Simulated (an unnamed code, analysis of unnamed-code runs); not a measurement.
**Charge state 0 of Si_i (4-fold void) in SiC (F-43m)**

How does the lattice of SiC (F-43m) respond to Si_i (4-fold void) at charge 0, and which states lie at the filling edge? The model is a cell of 54 host atoms with 1 Si put in.

Method: plane-wave PAW DFT, PBE; relaxation and single points of a defect supercell, in the unnamed code.

## 1. The starting structure

The cell holds 55 atoms: 28 Si and 27 C. Its edges and angles: a = 9.290 Å, b = 9.290 Å, c = 9.290 Å, α = 60.0°, β = 60.0°, γ = 60.0°. It derives from SiC (space group F-43m). Nearest the centre at fractional (0.250, 0.917, 0.250): Si55 at 0.00 Å, Si21 at 1.90 Å, Si19 at 1.90 Å, Si3 at 1.90 Å, Si33 at 1.90 Å, C20 at 2.19 Å, C4 at 2.19 Å, C2 at 2.19 Å.

As a file:

```xyz
55
Lattice="0.0000 6.5691 6.5691 6.5691 0.0000 6.5691 6.5691 6.5691 0.0000" Properties=species:S:1:pos:R:3 pbc="T T T"
Si    0.0000    0.0000    0.0000
C     1.0948    1.0948    1.0948
Si    2.1897    2.1897    0.0000
C     3.2845    3.2845    1.0948
Si    4.3794    4.3794    0.0000
C     5.4742    5.4742    1.0948
Si    2.1897    0.0000    2.1897
C     3.2845    1.0948    3.2845
Si    4.3794    2.1897    2.1897
C     5.4742    3.2845    3.2845
Si    6.5691    4.3794    2.1897
C     7.6639    5.4742    3.2845
Si    4.3794    0.0000    4.3794
C     5.4742    1.0948    5.4742
Si    6.5691    2.1897    4.3794
C     7.6639    3.2845    5.4742
Si    8.7588    4.3794    4.3794
C     9.8536    5.4742    5.4742
Si    0.0000    2.1897    2.1897
C     1.0948    3.2845    3.2845
Si    2.1897    4.3794    2.1897
C     3.2845    5.4742    3.2845
Si    4.3794    6.5691    2.1897
C     5.4742    7.6639    3.2845
Si    2.1897    2.1897    4.3794
C     3.2845    3.2845    5.4742
Si    4.3794    4.3794    4.3794
C     5.4742    5.4742    5.4742
Si    6.5691    6.5691    4.3794
C     7.6639    7.6639    5.4742
Si    4.3794    2.1897    6.5691
C     5.4742    3.2845    7.6639
Si    6.5691    4.3794    6.5691
C     7.6639    5.4742    7.6639
Si    8.7588    6.5691    6.5691
C     9.8536    7.6639    7.6639
Si    0.0000    4.3794    4.3794
C     1.0948    5.4742    5.4742
Si    2.1897    6.5691    4.3794
C     3.2845    7.6639    5.4742
Si    4.3794    8.7588    4.3794
C     5.4742    9.8536    5.4742
Si    2.1897    4.3794    6.5691
C     3.2845    5.4742    7.6639
Si    4.3794    6.5691    6.5691
C     5.4742    7.6639    7.6639
Si    6.5691    8.7588    6.5691
C     7.6639    9.8536    7.6639
Si    4.3794    4.3794    8.7588
C     5.4742    5.4742    9.8536
Si    6.5691    6.5691    8.7588
C     7.6639    7.6639    9.8536
Si    8.7588    8.7588    8.7588
C     9.8536    9.8536    9.8536
Si    7.6639    3.2845    7.6639
```

Screening for the image-charge correction: ε∞ = 7.06, ε0 = 10.43, computed on the host (DFPT, PBEsol, on the r2SCAN cell), and a cell off the functional's own equilibrium shifts the ionic part.

The cell's shortest repeat is 9.3 Å.

## 2. Relaxing the atoms, PBE

Each atom starts 0.05 Å or so off its site in a random direction: a symmetric start keeps its symmetry, and would miss off-centre moves and Jahn–Teller distortions. Forces are taken at the zone centre alone.

Contents of q0.relax_smeared/input.yaml:

```yaml
crystal:
  lattice:
    - [0.0, 2.18969493, 2.18969493]
    - [2.18969493, 0.0, 2.18969493]
    - [2.18969493, 2.18969493, 0.0]
  atoms:
    - { symbol: Si, position: [0.0, 0.0, 0.0] }
    - { symbol: C, position: [0.25, 0.25, 0.25] }
  supercell: [3, 3, 3]
  defects: [{ interstitial: { symbol: Si, position: [0.25, 0.916667, 0.25] } }]
basis:
  ecutwfc: 420
  xc_grid: 2
hamiltonian:
  xc: pbe
  pseudopotentials: { kind: paw, paw: { folder: soft_1 } }
kpoints:
  mp_grid: { grid: [1, 1, 1] }
scf:
  occupations: { method: fermi_dirac, width: 0.01 }
  max_iter: 60
output:
  forces: true
  charged_corrections: { epsilon: 7.06, static_epsilon: 10.43 }
relax:
  f_tol: 0.01
  max_steps: 80
  random_displacement: { amplitude: 0.05, seed: 4353 }
checkpoint:
  write: "../q0.relax_smeared.run"
  compress: false
  write_wavefunctions: true
  write_every: 100000
```

Started as:

```
dft run input.yaml --threads 4 --pin off --max-ram 7536MiB --backend cpu --events-out ev --progress --plain --runs-dir out
```

Numbers of over 12 decimals in the logs are rounded to 6 here.

Output:

```text
[... repeated set-up lines and file paths are left out, and long positions are rounded to six places ...]
Engine: dft, aarch64-unknown-linux-gnu
Pseudopotentials: kind: paw
Pseudopotential: Si, paw, valence charge 4, recommended cutoff 420 eV (normal), soft_1/Si.paw
Pseudopotential: C, paw, valence charge 4, recommended cutoff 420 eV (normal), soft_1/C.paw
Functional definition: PBE
  parameter kappa = 0.804
  parameter beta = 0.066725
  exchange = pbe_x(kappa = kappa, mu = beta*pi^2/3)
  correlation = pbe_c(beta = beta)
Crystal: 55 atoms, lattice volume = 566.950 Å³
Basis set: ecut = 420 eV, 11017 PW (Γ), exchange–correlation on 128×128×128 points (8 copies of the dense FFT grid, shifted against one another)
Bands: 165, of which v1, the nominal top of the filled ones, is band 110 counted from 1 (109 counted from 0)
Symmetry: 1 space group operations
k-points: 1
Non-local potential: Si, projectors of the file, l = 0: 2, l = 1: 2, l = 2: 1
Non-local potential: C, projectors of the file, l = 0: 2, l = 1: 2, l = 2: 1
PAW form: soft (Blöchl's): semilocal exchange-correlation on the pseudo side does not see the compensation charge
PAW one-centre angular grid: Si, 110 points (default); XC on 64 Gauss nodes
PAW one-centre angular grid: C, 110 points (default); XC on 64 Gauss nodes
Initial density: superposition of atomic densities (chi_scale 0.1, normalization cell, long waves kept (reshape's long-wave potential 0.09 eV rms))
Initial wavefunctions: pseudopotential atomic-orbital guess
Functional: x = pbe(κ = 0.804, μ = 0.219515), c = pbe(β = 0.066725)
SCF iter   1: F=—  HF=-24601.602225 eV  |F-HF|=—  |Δ(HF+E_count)|=         —  Δρ=1.41e-1  dr2=1.42e2  ethr=3.10e-3  ⟨swp⟩=7.0  Hψ=826  notcnv=0  defer=19
preconditioner: auto → Resta (q_TF=auto, 2.330 Å⁻¹)  ε∞=4.5  [insulator: Δε(μ)=0.140 eV  Ē_g=12.331 eV  σ=0.010 eV  W_gap=1.00  n_scr=112 (ndim 8)  ℏωp=23.1 eV  f_vac=0.000  D(μ)=0.36/eV (n_scr^D=0)  ε∞_Penn≈4.5]
SCF iter   2: F=—  HF=-24562.457651 eV  |F-HF|=—  |Δ(HF+E_count)|=    3.91e1  Δρ=5.50e-2  dr2=1.97e1  ethr=3.10e-3  ⟨swp⟩=3.0  Hψ=313  notcnv=0  defer=48
SCF iter   3: F=—  HF=-24557.508779 eV  |F-HF|=—  |Δ(HF+E_count)|=    4.95e0  Δρ=1.94e-2  dr2=2.19e0  ethr=3.10e-3  ⟨swp⟩=4.0  Hψ=242  notcnv=0  defer=48
SCF iter   4: F=—  HF=-24557.514549 eV  |F-HF|=—  |Δ(HF+E_count)|=   5.77e-3  Δρ=1.24e-2  dr2=1.41e0  ethr=9.94e-4  ⟨swp⟩=4.0  Hψ=209  notcnv=0  defer=48
SCF iter   5: F=—  HF=-24557.362494 eV  |F-HF|=—  |Δ(HF+E_count)|=   1.52e-1  Δρ=4.64e-3  dr2=2.28e-1  ethr=6.41e-4  ⟨swp⟩=4.0  Hψ=132  notcnv=0  defer=48
SCF iter   6: F=—  HF=-24557.343026 eV  |F-HF|=—  |Δ(HF+E_count)|=   1.95e-2  Δρ=1.94e-3  dr2=3.38e-2  ethr=1.03e-4  ⟨swp⟩=4.0  Hψ=132  notcnv=0  defer=48
SCF iter   7: F=—  HF=-24557.358125 eV  |F-HF|=—  |Δ(HF+E_count)|=   1.51e-2  Δρ=4.39e-3  dr2=2.10e-1  ethr=1.54e-5  ⟨swp⟩=5.0  Hψ=244  notcnv=0  defer=48  recentre
SCF iter   8: F=—  HF=-24557.347143 eV  |F-HF|=—  |Δ(HF+E_count)|=   1.10e-2  Δρ=8.99e-4  dr2=8.44e-3  ethr=1.54e-5  ⟨swp⟩=4.0  Hψ=133  notcnv=0  defer=48
SCF iter   9: F=—  HF=-24557.347222 eV  |F-HF|=—  |Δ(HF+E_count)|=   7.88e-5  Δρ=7.42e-4  dr2=5.40e-3  ethr=3.84e-6  ⟨swp⟩=2.0  Hψ=200  notcnv=0  defer=48
SCF iter  10: F=—  HF=-24557.346999 eV  |F-HF|=—  |Δ(HF+E_count)|=   2.23e-4  Δρ=2.38e-4  dr2=5.96e-4  ethr=2.45e-6  ⟨swp⟩=1.0  Hψ=117  notcnv=0  defer=48
SCF iter  11: F=—  HF=-24557.347457 eV  |F-HF|=—  |Δ(HF+E_count)|=   4.58e-4  Δρ=9.43e-5  dr2=9.99e-5  ethr=2.71e-7  ⟨swp⟩=2.0  Hψ=166  notcnv=0  defer=48
SCF iter  12: F=—  HF=-24557.347452 eV  |F-HF|=—  |Δ(HF+E_count)|=   4.56e-6  Δρ=3.68e-5  dr2=1.45e-5  ethr=4.54e-8  ⟨swp⟩=2.0  Hψ=118  notcnv=0  defer=48
SCF iter  13: F=-24557.347451 eV  HF=-24557.347451 eV  |F-HF|=7.77e-8  |Δ(HF+E_count)|=   1.00e-6  Δρ=2.94e-6  dr2=1.07e-7  ethr=1.14e-9  ⟨swp⟩=4.0  Hψ=589  notcnv=0
SCF 1 converged in 13 iterations: F = -24557.347451 eV  dr2 = 1.07e-7
  greatest PAW one-centre occupation: 0.860 electrons in one spin orbital (limit 2), on the Si atom at site 54 (counted from 0), in its partial waves of l = 0
relax step   1: F+E_penalty+E_count = -24557.34745110 eV  Δ(F+E_penalty+E_count) = +0.000e0 eV  max|allowed force component| = 8.463e0 eV/Å  Δτ_max = 0.0000 Å  (13 SCF iters, dr2 threshold 2.50e-6 eV, accepted)
[... the SCF cycles and remarks between the steps are left out from here to the last step ...]
relax step   2: F+E_penalty+E_count = -24563.54897903 eV  Δ(F+E_penalty+E_count) = -6.202e0 eV  max|allowed force component| = 2.584e0 eV/Å  Δτ_max = 0.1993 Å  (7 SCF iters, dr2 threshold 1.00e-4 eV, accepted)
relax step   3: F+E_penalty+E_count = -24564.11522511 eV  Δ(F+E_penalty+E_count) = -5.662e-1 eV  max|allowed force component| = 1.114e0 eV/Å  Δτ_max = 0.2000 Å  (5 SCF iters, dr2 threshold 1.00e-4 eV, accepted)
relax step   4: F+E_penalty+E_count = -24564.42935347 eV  Δ(F+E_penalty+E_count) = -3.141e-1 eV  max|allowed force component| = 5.093e-1 eV/Å  Δτ_max = 0.0883 Å  (5 SCF iters, dr2 threshold 1.00e-4 eV, accepted)
relax step   5: F+E_penalty+E_count = -24564.48347541 eV  Δ(F+E_penalty+E_count) = -5.412e-2 eV  max|allowed force component| = 6.994e-1 eV/Å  Δτ_max = 0.0293 Å  (4 SCF iters, dr2 threshold 4.83e-5 eV, accepted)
relax step   6: F+E_penalty+E_count = -24564.64661832 eV  Δ(F+E_penalty+E_count) = -1.631e-1 eV  max|allowed force component| = 1.514e0 eV/Å  Δτ_max = 0.1917 Å  (6 SCF iters, dr2 threshold 1.00e-4 eV, accepted)
relax step   7: F+E_penalty+E_count = -24564.92069245 eV  Δ(F+E_penalty+E_count) = -2.741e-1 eV  max|allowed force component| = 1.360e0 eV/Å  Δτ_max = 0.0418 Å  (4 SCF iters, dr2 threshold 1.00e-4 eV, accepted)
relax step   8: F+E_penalty+E_count = -24565.86390996 eV  Δ(F+E_penalty+E_count) = -9.432e-1 eV  max|allowed force component| = 1.778e0 eV/Å  Δτ_max = 0.1957 Å  (5 SCF iters, dr2 threshold 1.00e-4 eV, accepted)
relax step   9: F+E_penalty+E_count = -24566.67910801 eV  Δ(F+E_penalty+E_count) = -8.152e-1 eV  max|allowed force component| = 1.203e0 eV/Å  Δτ_max = 0.1954 Å  (5 SCF iters, dr2 threshold 1.00e-4 eV, accepted)
relax step  10: F+E_penalty+E_count = -24567.40017090 eV  Δ(F+E_penalty+E_count) = -7.211e-1 eV  max|allowed force component| = 1.093e0 eV/Å  Δτ_max = 0.2000 Å  (5 SCF iters, dr2 threshold 1.00e-4 eV, accepted)
relax step  11: F+E_penalty+E_count = -24567.69085589 eV  Δ(F+E_penalty+E_count) = -2.907e-1 eV  max|allowed force component| = 4.566e-1 eV/Å  Δτ_max = 0.2000 Å  (5 SCF iters, dr2 threshold 1.00e-4 eV, accepted)
relax step  12: F+E_penalty+E_count = -24567.71751662 eV  Δ(F+E_penalty+E_count) = -2.666e-2 eV  max|allowed force component| = 1.105e-1 eV/Å  Δτ_max = 0.0299 Å  (4 SCF iters, dr2 threshold 3.63e-5 eV, accepted)
relax step  13: F+E_penalty+E_count = -24567.71919862 eV  Δ(F+E_penalty+E_count) = -1.682e-3 eV  max|allowed force component| = 7.705e-2 eV/Å  Δτ_max = 0.0079 Å  (5 SCF iters, dr2 threshold 7.63e-7 eV, accepted)
relax step  14: F+E_penalty+E_count = -24567.71989611 eV  Δ(F+E_penalty+E_count) = -6.975e-4 eV  max|allowed force component| = 1.927e-2 eV/Å  Δτ_max = 0.0036 Å  (4 SCF iters, dr2 threshold 3.71e-7 eV, accepted)
SCF iter   1: F=—  HF=-24567.719592 eV  |F-HF|=—  |Δ(HF+E_count)|=         —  Δρ=6.48e-5  dr2=2.54e-5  ethr=9.85e-8  ⟨swp⟩=4.0  Hψ=384  notcnv=0  defer=50
SCF iter   2: F=—  HF=-24567.719937 eV  |F-HF|=—  |Δ(HF+E_count)|=   3.46e-4  Δρ=3.11e-5  dr2=5.43e-6  ethr=1.15e-8  ⟨swp⟩=3.0  Hψ=278  notcnv=0  defer=50
SCF iter   3: F=—  HF=-24567.719936 eV  |F-HF|=—  |Δ(HF+E_count)|=   1.49e-6  Δρ=6.86e-6  dr2=2.52e-7  ethr=2.47e-9  ⟨swp⟩=2.0  Hψ=210  notcnv=0  defer=50
SCF iter   4: F=-24567.719936 eV  HF=-24567.719936 eV  |F-HF|=6.08e-9  |Δ(HF+E_count)|=   3.18e-8  Δρ=1.79e-6  dr2=2.26e-8  ethr=4.55e-11  ⟨swp⟩=4.0  Hψ=493  notcnv=0
SCF 15 converged in 4 iterations: F = -24567.719936 eV  dr2 = 2.26e-8
relax step  15: F+E_penalty+E_count = -24567.71993591 eV  Δ(F+E_penalty+E_count) = -3.980e-5 eV  max|allowed force component| = 2.098e-3 eV/Å  Δτ_max = 0.0008 Å  (4 SCF iters, accepted)
NSCF: frozen V_eff on 1 k-points
the band table was solved once a step of the walk had ended and its energy, with any forces and stress, was formed, with the checks that follow a solve (896 applications of the Hamiltonian). They found nothing against the state; [...]
SCF converged after 4 iterations
Free energy (F): -24567.719936 eV
Harris-Foulkes:  -24567.719936 eV  (|F-HF|=6.08e-9)
Internal energy: -24567.719936 eV  (E = F + TS)
E sigma→0 (E₀):  -24567.719936 eV
Fermi energy:    11.274908 eV
--- Per-component energies (eV) ---
  E_band       = 848.601883
  E_kinetic    = 3700.800231
  E_local      = -2628.784169  (includes V_loc(G=0)·N_el)
  E_nonlocal   = 1231.406795
  E_hartree    = 898.160911
  E_xc         = -2915.300636
  E_vxc        = -2990.796492  (∫ρ·V_xc dr)
  E_paw        = -17030.766410  (= ΣΔE_a)
  E_vpaw       = -260.347688  (= ΣTr[D̂ρ^β])
  E_aug_tail   = 0.001441  (compensation charges beyond the density's cutoff)
  E_ewald      = -7823.238099
  E_smearing   = -0.000000  (= −TS)
  E_closure    = -0.000000  (closes the sum)
  Σ components = -24567.719936   (vs F -24567.719936, Δ=0.00e0)
--- Forces (eV/Å), atoms counted from 1 ---
  atom   1  Si     0.00050848     0.00006855     0.00018272
  atom   2  C      0.00015399    -0.00080227     0.00011991
  atom   3  Si    -0.00083885    -0.00121767     0.00151384
  atom   4  C     -0.00036749    -0.00001773     0.00027538
  [... 14 atoms left out ...]
  atom  19  Si     0.00209859    -0.00000830     0.00003254
  atom  20  C      0.00069055     0.00020451    -0.00018050
  atom  21  Si    -0.00020125     0.00016768     0.00020095
  [... 10 atoms left out ...]
  atom  32  C      0.00148035     0.00074865    -0.00120705
  atom  33  Si     0.00035337    -0.00116244     0.00123006
  atom  34  C      0.00036945     0.00023447    -0.00003897
  [... 20 atoms left out ...]
  atom  55  Si    -0.00013294    -0.00031785    -0.00070177
  max |Σ_I F_I| component: 8.28e-6 eV/Å
--- Band table (eV) ---
  k-point 0: bands = ["-6.0126", "-4.5741", "-4.1192", "-3.8969", [... 157 left out ...] "17.8988", "18.2343", "18.3557", "18.4176"]
--- Relaxed structure (15 steps of the walk, 15 accepted, 0 SCFs on fresh bases) ---
  F+E_penalty+E_count = -24567.71993591 eV   max|allowed force component| = 2.098e-3 eV/Å
  atoms:
    - { symbol: Si, position: [-0.002343, 0.005663, -0.002313] }
    - { symbol: C, position: [0.078724, 0.092887, 0.078754] }
    - { symbol: Si, position: [0.004049, 0.011123, 0.327130] }
    - { symbol: C, position: [0.080672, 0.093294, 0.418705] }
    [... 14 atoms left out ...]
    - { symbol: Si, position: [0.327097, 0.011124, 0.004063] }
    - { symbol: C, position: [0.418669, 0.093289, 0.080700] }
    - { symbol: Si, position: [0.333332, 0.020289, 0.333365] }
    [... 10 atoms left out ...]
    - { symbol: C, position: [0.413724, 0.754077, 0.084787] }
    - { symbol: Si, position: [0.299028, 0.590369, 0.299076] }
    - { symbol: C, position: [0.423009, 0.769173, 0.423037] }
    [... 20 atoms left out ...]
    - { symbol: Si, position: [0.299046, 0.818200, 0.299056] }
```

Wall time 60 s (4 threads of Arm Neoverse N1, shared host); peak memory 0.64 GiB.

Relaxation path:

```tsv
step	energy less that of the first step (eV)	largest force component (eV/Å)
1	0.0000	8.4630
2	-6.2015	2.5838
3	-6.7678	1.1144
4	-7.0819	0.5093
5	-7.1360	0.6994
6	-7.2992	1.5137
7	-7.5732	1.3603
8	-8.5165	1.7778
9	-9.3317	1.2027
10	-10.0527	1.0934
11	-10.3434	0.4566
12	-10.3701	0.1105
13	-10.3717	0.0771
14	-10.3724	0.0193
15	-10.3725	0.0021
```

The atoms that moved most (Å, from the sites as typed, ahead of the random displacement, the mean shift of all atoms taken out):

```tsv
atom	dx	dy	dz	length
Si33	-0.728	-0.450	-0.728	1.124
Si55	-0.327	0.644	-0.327	0.793
C34	0.166	0.083	0.166	0.249
C28	-0.126	0.083	-0.126	0.197
Si21	0.131	0.000	0.131	0.186
Si27	-0.092	0.000	-0.092	0.129
Si3	0.030	-0.014	0.098	0.103
Si19	0.098	-0.014	0.030	0.103
```

The largest force component ends at 0.0021 eV/Å, within the tolerance of 0.01 eV/Å. The energy fell by 10.37 eV, counted from the randomly displaced start.

Neighbours of Si55 at the end:

```tsv
atom	distance (Å)
C34	1.771
C32	1.970
C16	1.971
Si33	2.117
Si21	2.242
Si19	2.373
Si3	2.373
C20	2.699
C4	2.699
```

Among the bonds that opened: Si33–C34 1.90 to 3.25 Å.

Among the atoms that came to bonding distance: Si15–Si33 2.37 Å (from 3.10); Si33–Si27 2.24 Å (from 3.10); Si31–Si33 2.37 Å (from 3.10).

(Part 1 of 2 ends here.)

[Logs are printed without paths, hosts, clocks, repeated set-up lines and the standing remarks that a program may print on its own settings, such as how far it seeks lower states.]

[Hosts, paths, dates, database ids (printed as entryN), source tags and the programs' standing remarks are cut or masked in the printed files.]

[A defect's name tells the site on which it was built; relaxed atoms can leave that site.]

[For some hosts the program warned that the k-mesh of the response run may be too coarse for force constants and the static dielectric constant; such warnings are not shown here.]
